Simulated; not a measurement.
# Ga_Al (0) in a 80-atom cell of Al2O3 (R-3c), part 2 of 2

How does the lattice of Al2O3 (R-3c) respond to Ga_Al at charge 0, and which states lie at the filling edge? The model is a cell of 80 host atoms with 1 Al taken out and 1 Ga put in.

Plane-wave PAW DFT, PBEsol; relaxation and single points of a defect supercell.

So far: The starting structure; Relaxing the atoms, PBEsol.

### Step 3. Single point on the relaxed structure

Level of this step: plane-wave PAW DFT, PBEsol; single point of a neutral defect supercell on the structure relaxed with PBEsol; PAW set soft_1.

The relaxed structure is kept and the sampling changed to a 2×2×2 shifted mesh. This run also reports how far each state near the gap is spread.

The sampling is now a 2×2×2 shifted mesh.

Contents of q0.point/input.yaml:

```yaml
crystal:
  checkpoint: "../q0.relax.run"
  host: checkpoint
basis:
  ecutwfc: 420
  xc_grid: 2
hamiltonian:
  xc: pbesol
  pseudopotentials: { kind: paw, paw: { folder: soft_1 }, xc_functional: pbe }
kpoints:
  mp_grid: { grid: [2, 2, 2], shift: [0.5, 0.5, 0.5] }
scf:
  occupations: { method: fermi_dirac, width: 0.01 }
  max_iter: 60
output:
  forces: true
  eigenvalues: true
  charged_corrections:
    epsilon: [3.29, 3.29, 3.26]
    static_epsilon: [9.66, 9.66, 11.75]
    defect_position: [0.426023, 0.426023, 0.426023]
  eigenstates: { localisation: true }
  populations: true
  band_densities: [{ bands: [v1, v1] }, { bands: [c1, c1] }]
  write_density: true
  write_potential: true
  volumetric_format: npy
  elf: true
checkpoint:
  read: "../q0.relax.run"
  write: "../q0.point.run"
  compress: false
  write_wavefunctions: false
  write_every: 100000
```

On the command line:

```console
$ dft run input.yaml --threads 4 --pin off --max-ram 7536MiB --backend cpu --events-out ev --progress --plain --runs-dir out
```

Numbers of over 12 decimals in the logs are rounded to 6 here.

The log of the run:

```text
[...]
crystal.checkpoint: the structure is that of <dir>, a `relax` run, at its step 4: its result, under pbesol at a charge of 0 e; 80 atoms read, 0 with a starting moment; crystal.structure_sha256 for this input is
[...]
Crystal: 80 atoms, lattice volume = 684.717 Å³
Basis set: ecut = 420 eV, 13355 PW (Γ), exchange–correlation on 144×144×144 points (8 copies of the dense FFT grid, shifted against one another)
Bands: 277, of which v1, the nominal top of the filled ones, is band 197 counted from 1 (196 counted from 0)
Symmetry: 1 space group operations
[...]
k-points: 4 of 8 (time reversal used)
[...]
Stability of the state it starts from, as read at its close in the unpolarized treatment: not read negative (Ritz values of 1 − χ₀K, real part plus size of imaginary part, from 1.1 to 1.6, by its mixing steps under no symmetry)
[...]
iter 1 solved again at ethr=2.02e-7 eV; its pass at ethr=3.10e-3 eV (dr2=7.97e-4 eV) is discarded
[...]
SCF iter   6: F=-47046.764863 eV  HF=-47046.764863 eV  |F-HF|=1.26e-8  |Δ(HF+E_count)|=   4.06e-8  Δρ=2.36e-6  dr2=2.86e-8  ethr=2.54e-11  ⟨swp⟩=8.0  Hψ=5745  notcnv=0
SCF 1 converged in 6 iterations: F = -47046.764863 eV  dr2 = 2.86e-8
[...]
SCF converged after 6 iterations
Free energy (F): -47046.764863 eV
[...]
Internal energy: -47046.764863 eV  (E = F + TS)
E sigma→0 (E₀):  -47046.764863 eV
Fermi energy:    10.663798 eV
[...]
--- Forces (eV/Å), atoms counted from 1 ---
  atom   1  Al     0.00011271     0.00111681     0.00444716
  atom   2  Ga     0.00422039     0.00227648     0.00159260
  [... 15 atoms left out ...]
  atom  18  O      0.00058150    -0.00684517     0.00280102
  [... 1 atom left out ...]
  atom  20  O     -0.01800764    -0.00926414    -0.00309206
  [... 4 atoms left out ...]
  atom  25  O     -0.00550084     0.00343027     0.00090285
  atom  26  O      0.00006307     0.01986897    -0.00096241
  [... 6 atoms left out ...]
  atom  33  Al     0.00961642     0.00434194    -0.00167695
  [... 13 atoms left out ...]
  atom  47  O      0.00166148     0.00226235     0.00406324
  [... 1 atom left out ...]
  atom  49  O      0.01703177    -0.01208026    -0.00056220
  [... 13 atoms left out ...]
  atom  63  Al    -0.00389062    -0.00876814    -0.00482069
  [... 17 atoms left out ...]
  max |Σ_I F_I| component: 1.08e-5 eV/Å
--- Band table (eV) ---
[...]
[... further k-points left out ...]
--- Löwdin populations: 80 sites ---
  site symbol       q [e]
     0     Al      1.7465
     1     Ga     11.9605
  [... 15 atoms left out ...]
    17      O      6.7537
  [... 1 atom left out ...]
    19      O      6.7348
  [... 4 atoms left out ...]
    24      O      6.7536
    25      O      6.7348
  [... 6 atoms left out ...]
    32     Al      1.7430
  [... 13 atoms left out ...]
    46      O      6.7537
  [... 1 atom left out ...]
    48      O      6.7348
  [... 13 atoms left out ...]
    62     Al      1.7430
  [... 17 atoms left out ...]
  spilling = 0.007577 (of n_electrons = 394.000000)
--- Band densities, each state counted as filled ---
  window                                       electrons  max residual (eV)  cut levels
  bands: [v1, v1]                               2.000000             3.3e-9           0
  bands: [c1, c1]                               2.000000             3.6e-4           0
```

Wall time 62 s (4 threads of Intel Xeon Platinum 8175M at 2.50GHz (Skylake/Cascade Lake), shared host); peak memory 3.6 GiB; 3.8 min of CPU time.

Reading the cycles: dr2 is the Hartree energy of the density residual (eV), the measure of convergence; HF is the Harris–Foulkes estimate of the energy, which meets the free energy F at convergence.

Under PBEsol at a 2×2×2 shifted mesh the largest force component on this structure is 0.02 eV/Å.

States next to the filling edge at the first k-point, on the run's own zero (eigenstates.tsv). The participation number counts the atoms that a state is spread over, of 80; bands count from 0.

```
spin  band  energy (eV)  occupation  participation  largest share on  share
both   191        7.337        2.00           36.3               O58   0.05
both   192        7.349        2.00           44.5               O56   0.03
both   193        7.371        2.00           46.5               O47   0.03
both   194        7.470        2.00           27.4               O59   0.07
both   195        7.564        2.00           46.6               O18   0.04
both   196        7.567        2.00           50.5                O9   0.03
both   197       13.754        0.00           49.3               Ga2   0.09
both   198       14.967        0.00           15.1               Ga2   0.22
both   199       15.609        0.00           57.9               Ga2   0.07
both   200       16.483        0.00           68.4               Ga2   0.03
both   201       16.554        0.00           69.1               O35   0.02
```

Under PBEsol at the first k-point of a 2×2×2 shifted mesh, the highest filled state is spread over 51 of 80 atoms, and the lowest empty one, 6.19 eV above it, is spread over 49 of 80 atoms.

Valence electrons by atom (Löwdin), nearest atoms first, with the excess over far atoms of the same element, which can also hold differences between inequivalent host sites (the log counts sites from 0):

```
atom  distance from the centre (Å)  electrons  excess
 Ga2                          0.06     11.961       -
 O26                          1.92      6.735  -0.039
 O20                          1.92      6.735  -0.039
 O49                          1.93      6.735  -0.039
 O25                          2.01      6.754  -0.020
 O47                          2.01      6.754  -0.020
 O18                          2.02      6.754  -0.020
 Al1                          2.64      1.746   0.001
```

Smooth density of the highest filled band in the ac plane at fractional y = 0.426, through the centre, with atoms of Ga and O and Al within 0.45 Å of it.

Ten steps, logarithmic in the rise over the least value, from '_' (0.00 × 1e-2 Å⁻³) to '@' (3.56 × 1e-2 Å⁻³), each cell a mean:
```
::::......------::..______....::::....::----::..________..
..::::....--++++==--..______..::::::..::==++==--::________
__......__..==++++==::..______....::....::==++==--..______
..__________..--====::....::..____....____::--==--....::::
--..______......::::....--====::__________....::....--====
++--..__..----::..____::==**++==--..__..::::....__..==**##
##==--....==**++--::__::++##%%++==::..::==++==--..__--**%%
%%##++--..--**%%##**==..--**%%%%**--....==##%%##==::..==**
++****==....==##@@@@##==..--**##**==::__--**%%@@%%++::..--
::--==--..__..--**%%%%**--..::====--::____::++####**--....
____......______::==++++--..__........______..::====--..__
........::::..______::--::......____..::::..____..::::....
::::::::--====--::..::**##==..::::....--==--::....______..
::--::::::==++++++==::**@@%%==::--::..::==++==--::..____..
..::::....--++****++--::**##==..::::....--==++==--..______
..__....__..--==++==--..::--::____....__..::----::....::::
--..________..::--::..::==**++==..________....::....::====
++--..__..::::::....__::++##%%##++::__..::::....__..--++**
**==--....==++++--::__::++##%%##**==..::==++==::..__::++##
####++::__==**%%%%**==..==##@@@@##++::..==##%%##==::..--**
++****==..::++%%@@@@##==::++##@@%%**--__--**%%@@##==::..--
::--==--..__::++**####++--..==****++--..__--++**##++--..__
____....______..::--++==--..__::----::______..::--==--..__
....____......______..::::......____......______..........
```
Columns run along a (10.3 Å), rows up along c (10.3 Å). Atoms in or near the plane, at fractional coordinates: Ga at (0.43, 0.43), O at (0.03, 0.22), O at (0.28, 0.13), Al at (0.43, 0.93), O at (0.03, 0.72), O at (0.27, 0.63), Al at (0.93, 0.43), O at (0.53, 0.22), O at (0.78, 0.13), Al at (0.93, 0.93), O at (0.53, 0.72), O at (0.78, 0.63).

Smooth density of the lowest empty band in the ac plane at fractional y = 0.426, through the centre, with atoms of Ga and O and Al within 0.45 Å of it.

Ten even steps from '0' (-0.42 Å⁻³) to '9' (0.12 Å⁻³), each cell a mean:
```
77777777777777777777777777777
77777777777777777777777777777
77777777777777777777777777777
77777777777777777777777777777
77777888777777777777777777777
77777888877777777777777777777
77777777777777777777777777777
77777777887777787777777777777
77777778998777777777777877777
77777777898777777777777777777
77777777888888877777777777777
77777777889999887777777777777
77777777889769988777777777777
77777777789703998777777777777
77777777778986998877777777777
77777777777899998877777777777
77777777777788888887777777777
77777777777778877877777777777
77777777777778888777777777777
77777777777777788777778777777
77777777787777777777777877777
77777777777777777777777777777
77777777777777777777777777777
77777777777777777777777777777
```
Columns run along a (10.3 Å), rows up along c (10.3 Å). Atoms in or near the plane, at fractional coordinates: Ga at (0.43, 0.43), O at (0.03, 0.22), O at (0.28, 0.13), Al at (0.43, 0.93), O at (0.03, 0.72), O at (0.27, 0.63), Al at (0.93, 0.43), O at (0.53, 0.22), O at (0.78, 0.13), Al at (0.93, 0.93), O at (0.53, 0.72), O at (0.78, 0.63).

Valence density in the ac plane at fractional y = 0.426, through the centre, with atoms of Ga and O and Al within 0.45 Å of it. It is the smooth field of the valence electrons, not physical close to the nuclei.

Ten steps, logarithmic in the rise over the least value, from '_' (0 e/Å³) to '@' (33 e/Å³), each cell a mean:
```
__________........______________________......____________
__________....::::..____________________..::::....________
____________..::::....__________________..::::::..________
______________........____________________..........______
..________________..__....::....______________..........::
--::________......____..::----::..________....______..::--
++==::____..::----..____..--++==--..____..::--::..__..::==
====--..__..--==++==::__..::==++==::____..--====::..__..--
::--::..____::==++++--..____..----::..__..::==++==::____..
__......______::--==--..________....______..::====::..____
________________..::::....__________________..::::::..____
__________________..::--::..____________________......____
__________..........--##%%++..__________......____________
__________..::::....::##@@@@==..________..::::....________
____________..::::....--**##++::________..::::::..________
______________..........::--::..__________..........______
..________________..__..........______________..........::
--::________......____..::----::..________....______..::--
++==::____..::--::..____::--++==--..____..::--::..__..::==
====--..__..::==++--::__..::==++==::____..--====::..__..--
::--::..____..==++++--..____::----::..__..::==++==::____..
__......______::--==--::______........____..::====::..____
________________..::::..____________________..::::::..____
____________________....________________________......____
```
Columns run along a (10.3 Å), rows up along c (10.3 Å). Atoms in or near the plane, at fractional coordinates: Ga at (0.43, 0.43), O at (0.03, 0.22), O at (0.28, 0.13), Al at (0.43, 0.93), O at (0.03, 0.72), O at (0.27, 0.63), Al at (0.93, 0.43), O at (0.53, 0.22), O at (0.78, 0.13), Al at (0.93, 0.93), O at (0.53, 0.72), O at (0.78, 0.63).

### Step 4. What came out

```json
{
  "charge": "0",
  "total moment": "none, the run has no spin polarisation",
  "energy gained in the first finished relaxation of this state as set up": "1.83 eV, from the randomly displaced start",
  "largest displacement from the ideal sites": "0.06 Å",
  "neighbours of Ga2": "O 1.90, O 1.90, O 1.90, O 2.06, O 2.06, O 2.06 Å",
  "move of Ga2 off its site": "0.06 Å",
  "highest filled state at the first k-point": "spread over 51 of 80 atoms",
  "lowest empty state at the first k-point": "6.19 eV above it, spread over 49 of 80 atoms"
}
```

In words: At charge 0 the cell relaxes by 1.83 eV from its start (a figure that depends in part on that start) in its first finished relaxation; after the last one (PBEsol) atoms stand up to 0.06 Å from the ideal sites; at the first k-point the highest filled state is spread over 51 of 80 atoms and the lowest empty one lies 6.19 eV above it. place-levels (PBEsol) holds charge 0 at 0 μB, and puts (+1/0) at 0.00 eV (with band filling) and (0/−1) at 6.38 eV above the valence top, with a gap of 6.04 eV. The energy fell by 1.825 eV from the randomly displaced start; against the sites as typed, O20 ends farthest off, by 0.06 Å, once the mean shift is taken out. Limits: PBEsol makes the gap too small and tends to spread out bound carriers.

[Logs are printed without paths, hosts, clocks, repeated set-up lines and the standing remarks that a program may print on its own settings, such as how far it seeks lower states.]

[Hosts, paths, dates, database ids (printed as entryN), source tags and the programs' standing remarks are cut or masked in the printed files.]

[A defect's name tells the site on which it was built; relaxed atoms can leave that site.]

[For some hosts the program warned that the k-mesh of the response run may be too coarse for force constants and the static dielectric constant; such warnings are not shown here.]
